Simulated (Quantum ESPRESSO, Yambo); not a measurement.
# WO3 (P4/nmm): G0W0 with Yambo, start to end, part 2 of 3

How does a plane-wave GW calculation on WO3 (P4/nmm) run from the first input to the gap?

Quantum ESPRESSO 7.5 and Yambo 5.3.0; PBEsol and many-body steps on it, plane waves. Known limits of the many-body steps: not at the basis limit; no spin-orbit coupling; coarse k mesh.

So far. Step 2 (Ground state): The gap is indirect, with the least direct gap 0.008 eV higher. Step 3 (Bands along the symmetry lines): The gap is 0.586 eV, as in the run before at this level.

The database entry behind the starting cell lists a temperature of 1200 K, so it need not match the best structure at ambient conditions.

### Step 4. Empty states on the mesh, 2×2×4 mesh, 195 bands

Level of this step: DFT, PBEsol, plane waves, norm-conserving pseudopotentials (Quantum ESPRESSO).

The sums over transitions need many empty states on a uniform mesh; this step solves for them.

pw.in reads:

```
&control
  calculation = 'nscf'
  prefix = 'x'
  outdir = 'o'
  pseudo_dir = 'pseudo'
/
&system
  ibrav = 0
  nat = 8
  ntyp = 2
  ecutwfc = 72.0
  nbnd = 195
  force_symmorphic = .true.
/
&electrons
  conv_thr = 1e-9
  electron_maxstep = 80
  diago_full_acc = .true.
  diago_thr_init = 5e-6
/
ATOMIC_SPECIES
  W 183.84 W.upf
  O 15.999 O.upf
CELL_PARAMETERS angstrom
  5.3031000000 0.0000000000 0.0000000000
  0.0000000000 5.3031000000 0.0000000000
  0.0000000000 0.0000000000 3.9348000000
ATOMIC_POSITIONS crystal
  W 0.5000000000 0.0000000000 0.9345069665
  W 0.0000000000 0.5000000000 0.0654930335
  O 0.2500000000 0.7500000000 0.0000000000
  O 0.7500000000 0.7500000000 0.0000000000
  O 0.7500000000 0.2500000000 0.0000000000
  O 0.2500000000 0.2500000000 0.0000000000
  O 0.5000000000 0.0000000000 0.4894720583
  O 0.0000000000 0.5000000000 0.5105279417
K_POINTS automatic
  2 2 4 0 0 0
```

The run is started by

```
$ OMP_NUM_THREADS=1 mpirun -n 4 pw.x -nk 4 -in pw.in > pw.out
```

Output:

```text
[banner, memory and clock lines left out]
Program PWSCF v.7.5 starts

     Atomic positions and unit cell read from directory:
     o/x.save/

     Message from routine setup:
     using ibrav=0 with symmetry is DISCOURAGED, use correct ibrav instead

     G-vector sticks info

     bravais-lattice index     =            0
     lattice parameter (alat)  =      10.0214  a.u.
     unit-cell volume          =     746.7563 (a.u.)^3
     number of atoms/cell      =            8
     number of atomic types    =            2
     number of electrons       =        64.00
     number of Kohn-Sham states=          195
     kinetic-energy cutoff     =      72.0000  Ry
     charge density cutoff     =     288.0000  Ry
     Exchange-correlation= PBESOL
                           (   1   4  10   8   0   0   0)

     celldm(1)=  10.021407  celldm(2)=   0.000000  celldm(3)=   0.000000
     celldm(4)=   0.000000  celldm(5)=   0.000000  celldm(6)=   0.000000

     crystal axes: (cart. coord. in units of alat)
               a(1) = (   1.000000   0.000000   0.000000 )
               a(2) = (   0.000000   1.000000   0.000000 )
               a(3) = (   0.000000   0.000000   0.741981 )

     reciprocal axes: (cart. coord. in units 2 pi/alat)
               b(1) = (  1.000000  0.000000  0.000000 )
               b(2) = (  0.000000  1.000000  0.000000 )
               b(3) = (  0.000000  0.000000  1.347743 )
     Pseudo is Norm-conserving + core correction, Zval = 14.0
     Generated using ONCVPSP code by D. R. Hamann
     Using radial grid of 1396 points,  8 beta functions with:
     Pseudo is Norm-conserving + core correction, Zval =  6.0
     Generated using ONCVPSP code by D. R. Hamann
     Using radial grid of  936 points,  5 beta functions with:
     W                14.00   183.84000     W ( 1.00)
     O                 6.00    15.99900     O ( 1.00)

      8 Sym. Ops. (no inversion) found

   Cartesian axes

     site n.     atom                  positions (alat units)
         1        W      tau(   1) = (   0.5000000   0.0000000   0.6933865  )
         2        W      tau(   2) = (   0.0000000   0.5000000   0.0485946  )
         3        O      tau(   3) = (   0.2500000   0.7500000   0.0000000  )
         4        O      tau(   4) = (   0.7500000   0.7500000   0.0000000  )
         5        O      tau(   5) = (   0.7500000   0.2500000   0.0000000  )
         6        O      tau(   6) = (   0.2500000   0.2500000   0.0000000  )
         7        O      tau(   7) = (   0.5000000   0.0000000   0.3631790  )
         8        O      tau(   8) = (   0.0000000   0.5000000   0.3788021  )

     number of k points=     9
                       cart. coord. in units 2pi/alat
        k(    1) = (   0.0000000   0.0000000   0.0000000), wk =   0.1250000
        k(    2) = (   0.0000000   0.0000000   0.3369358), wk =   0.2500000
        k(    3) = (   0.0000000   0.0000000  -0.6738716), wk =   0.1250000
[...]
k(    8) = (  -0.5000000  -0.5000000   0.3369358), wk =   0.2500000
        k(    9) = (  -0.5000000  -0.5000000  -0.6738716), wk =   0.1250000

     Dense  grid:    61689 G-vectors     FFT dimensions: (  60,  60,  45)

     The potential is recalculated from file :
     o/x.save/charge-density

     Starting wfcs are   44 randomized atomic wfcs +  151 random wfcs

     Band Structure Calculation

     End of band structure calculation

          k = 0.0000 0.0000 0.0000 (  7717 PWs)   bands (ev):

   -68.6888 -68.6876 -33.0167 -33.0125 -32.9898 -32.9898 -32.9135 -32.9135
   -12.3948 -11.5968 -11.5628 -11.4021 -10.3231 -10.3231  -1.2267  -0.9208
     0.3214   1.9094   1.9094   2.7127   3.0745   3.0745   3.2991   3.2991
[...]
[... 13 further rows ...]
[...]
76.7540  77.1377  77.1395

          k = 0.0000 0.0000 0.3369 (  7720 PWs)   bands (ev):

[...]
[... 13 further rows ...]
[...]
75.4583  75.4583  76.1079

          k = 0.0000 0.0000-0.6739 (  7740 PWs)   bands (ev):

[...]
33.7058  33.7436  34.2085  34.2085  34.2664  34.2784  34.9987  34.9987
     [... 13 further rows ...]
    72.6194  73.6642  73.6731  74.4160  74.5078  74.7484  75.0354  75.0354
    75.1481  75.8320  76.0586

          k = 0.0000-0.5000 0.0000 (  7692 PWs)   bands (ev):

     [... further k-points ...]

     highest occupied, lowest unoccupied level (ev):     6.0193    6.6051

     XML data file, pseudopotentials, collected wavefunctions
```

The job ended after 66 s (4 MPI ranks of Arm Neoverse V1, shared host; peak memory 0.78 GiB; 4.4 min of CPU time).

Numbers from this step:

| Quantity | Value |
| --- | --- |
| gap | 0.5858 eV |
| k of the valence top | 0, 0, -0.5 |
| k of the conduction bottom | 0, 0, 0 |
| least direct gap | 0.5936 eV |
| k points computed | 9 |
| lowest point of the top converged band, above the valence top | 69.0174 eV |

On this mesh the gap is 0.586 eV.

### Step 5. Conversion and set-up

This step: Yambo 5.3.0; conversion and set-up on PBEsol, plane waves, norm-conserving pseudopotentials.

The states are converted to the many-body program's format and the q mesh is built.

The run is started by

```
$ (cd o/x.save; p2y > p2y.log; mv SAVE ../..); yambo > setup.log
```

Output:

```text
 Yambo, version 5.3.0

 [02] CORE Variables Setup
 =========================

  [02.01] Unit cells
  ==================

  Cell kind             :  Unknown
  Atoms in the cell     :  W  O
  number of W  atoms    :  2
  number of O  atoms    :   6

  List of atomic masses
  Mass of W     :  183.8400
  Mass of O     :  15.99900

  List of atomic coordinates    : [cc]
  W1       :  5.010703  0.000000  6.948708  order 1
  W2       :  0.000000  5.010703  0.486986  order 2
  O1       :  2.505352  7.516055  0.000000  order 3
  O2       :  7.516055  7.516055  0.000000  order 4
  O3       :  7.516055  2.505352  0.000000  order 5
  O4       :  2.505352  2.505352  0.000000  order 6
  O5       :  5.010703  0.000000  3.639565  order 7
  O6       :  0.000000  5.010703  3.796130  order 8

  Alat factors          :  10.02141  10.02141   7.43569 [a.u.]
  Direct lattice volume :  746.7563 [a.u.]
  Direct lattice vectors:  A[ 1 ]  A[ 2 ]  A[ 3 ]
   A[ 1 ]:  1.000000  0.000000  0.000000  [iru]
   10.02141   0.00000   0.00000  [cc]
   A[ 2 ]:  0.000000  1.000000  0.000000  [iru]
    0.00000  10.02141   0.00000  [cc]
   A[ 3 ]:  0.000000  0.000000  1.000000  [iru]
   0.000000  0.000000  7.435694  [cc]

  Recip. lattice volume :  0.332170 [a.u.]
  Recip. lattice vectors:  B[ 1 ]  B[ 2 ]  B[ 3 ]
   B[ 1 ]:  1.000000  0.000000  0.000000  [iku]
   0.626976  0.000000  0.000000  [cc]
   B[ 2 ]:  0.000000  1.000000  0.000000  [iku]
   0.000000  0.626976  0.000000  [cc]
   B[ 3 ]:  0.000000  0.000000  1.000000  [iku]
   0.000000  0.000000  0.845003  [cc]

  [02.02] Symmetries
  ==================

  Inversion symmetry    : yes
  Spatial inversion     : no
  Inversion index       :   9
  K-space Time-reversal : yes
  Magnetic symmetries   : no
  Time-reversal derived K-space symmetries:   9  16
  Group table correct   : yes
  Symmetries units      :  [cc]

   [S  1]:  1.000000  0.000000  0.000000  0.000000  1.000000  0.000000  0.000000  0.000000  1.000000
   [S  2]: -1.000000  0.000000  0.000000  0.000000 -1.000000  0.000000  0.000000  0.000000  1.000000
   [S  3]:  0.000000  1.000000  0.000000  1.000000  0.000000  0.000000  0.000000  0.000000 -1.000000
[...]
[S  7]:  0.000000  1.000000  0.000000 -1.000000  0.000000  0.000000  0.000000  0.000000 -1.000000
   [S  8]:  0.000000 -1.000000  0.000000  1.000000  0.000000  0.000000  0.000000  0.000000 -1.000000
   [S* 9]: -1.000000 -0.000000 -0.000000 -0.000000 -1.000000 -0.000000 -0.000000 -0.000000 -1.000000
   [S*10]:  1.000000 -0.000000 -0.000000 -0.000000  1.000000 -0.000000 -0.000000 -0.000000 -1.000000
     [... 4 further rows ...]
   [S*15]: -0.000000 -1.000000 -0.000000  1.000000 -0.000000 -0.000000 -0.000000 -0.000000  1.000000
   [S*16]: -0.000000  1.000000 -0.000000 -1.000000 -0.000000 -0.000000 -0.000000 -0.000000  1.000000

  [02.03] Reciprocal space
  ========================

  nG shells         :   3581
[...]
K_min[ 3 ] :  0.000000 -0.500000  0.000000 [rlu]
  Grid dimensions      :   4   2   2
  K lattice UC volume  :  0.020761 [a.u.]

  IBZ K-points                                      :   9
  BZ  K-points                                      :  16

  K/Q-points units:
  rlu = crystal or reduced units; cc = cartesian coordinates; iku = interal k-units

  K [1]          [rlu]:  0.000000  0.000000  0.000000
         WF components:   7717
  K [2]          [rlu]:  0.000000  0.000000  0.250000
         WF components:   7720
  K [3]          [rlu]:  0.000000  0.000000 -0.500000
         WF components:   7740
  K [4]          [rlu]:  0.000000 -0.500000  0.000000
         WF components:   7692
  K [5]          [rlu]:  0.000000 -0.500000  0.250000
         WF components:   7708
  [... 3 further k-points ...]
  K [9]          [rlu]: -0.500000 -0.500000 -0.500000
         WF components:   7672

  [02.05] Energies & Occupations
  ==============================

  [X] === General ===
  [X] Electronic Temperature                        :  0.000000  0.000000 [eV K]
  [X] Bosonic    Temperature                        :  0.000000  0.000000 [eV K]
  [X] Finite Temperature mode                       : no
  [X] El. density                                   :  0.57836E+24 [cm-3]
  [X] Fermi Level                                   :  6.019309 [eV]

  [X] === Gaps and Widths ===
  [X] Conduction Band Min                           :  0.585794 [eV]
  [X] Valence Band Max                              :  0.000000 [eV]
  [X] Filled Bands                                  :   32
  [X] Empty Bands                                   :   33  195
  [X] Direct Gap                                    :  0.593576 [eV]
  [X] Direct Gap localized at k                     :  1
  [X] Indirect Gap                                  :  0.585794 [eV]
  [X] Indirect Gap between kpts                     :  3  1
  [X] Last valence band width                       :  1.413550 [eV]
  [X] 1st conduction band width                     :  3.319761 [eV]

  E @ K [1]:  [eV]
  -74.70809 -74.70690 -39.03598 -39.03185 -39.00910 -39.00910 -38.93277 -38.93277
[...]
occ @ K [1]
[...]
E @ K [2]:  [eV]
[...]
occ @ K [2]
[...]
E @ K [3]:  [eV]
[...]
occ @ K [3]
[...]
E @ K [4]:  [eV]
[...]
occ @ K [4]
[...]
E @ K [5]:  [eV]
[...]
occ @ K [5]
[...]
[... 3 further k-points ...]
  E @ K [9]:  [eV]
[...]
occ @ K [9]
[...]
0.000000  0.000000  0.000000  0.000000  0.000000  0.000000  0.000000  0.000000
   0.000000  0.000000  0.000000  0.000000  0.000000  0.000000  0.000000  0.000000

 [03] Transferred momenta grid and indexing
 ==========================================

 IBZ Q-points                                      :   9
 BZ  Q-points                                      :  16

 K/Q-points units:
 rlu = crystal or reduced units; cc = cartesian coordinates; iku = interal k-units

 Q [1]          [rlu]:  0.000000  0.000000  0.000000
 Q [2]          [rlu]:  0.000000  0.000000  0.250000
 Q [3]          [rlu]:  0.000000  0.000000 -0.500000
[...]
Q [8]          [rlu]: -0.500000 -0.500000  0.250000
 Q [9]          [rlu]: -0.500000 -0.500000 -0.500000

  [03.01] X indexes
  =================

   [03.01.01] Sigma indexes
   ========================

 [06] Game Over & Game summary
```

Hardware: 1 MPI rank.

(Part 2 of 3 ends here.)

[Paths, hosts, dates, memory and timing lines, banners, echoed tables and standing remarks are left out of the program output.]

[Logs are printed without paths, hosts, clocks, repeated set-up lines and the standing remarks that a program may print on its own settings, such as how far it seeks lower states.]

[Runs of the session that timed out or met a known fault of the program may be left out.]

[Hosts, paths, dates, database ids (printed as entryN), source tags and the programs' standing remarks are cut or masked in the printed files.]
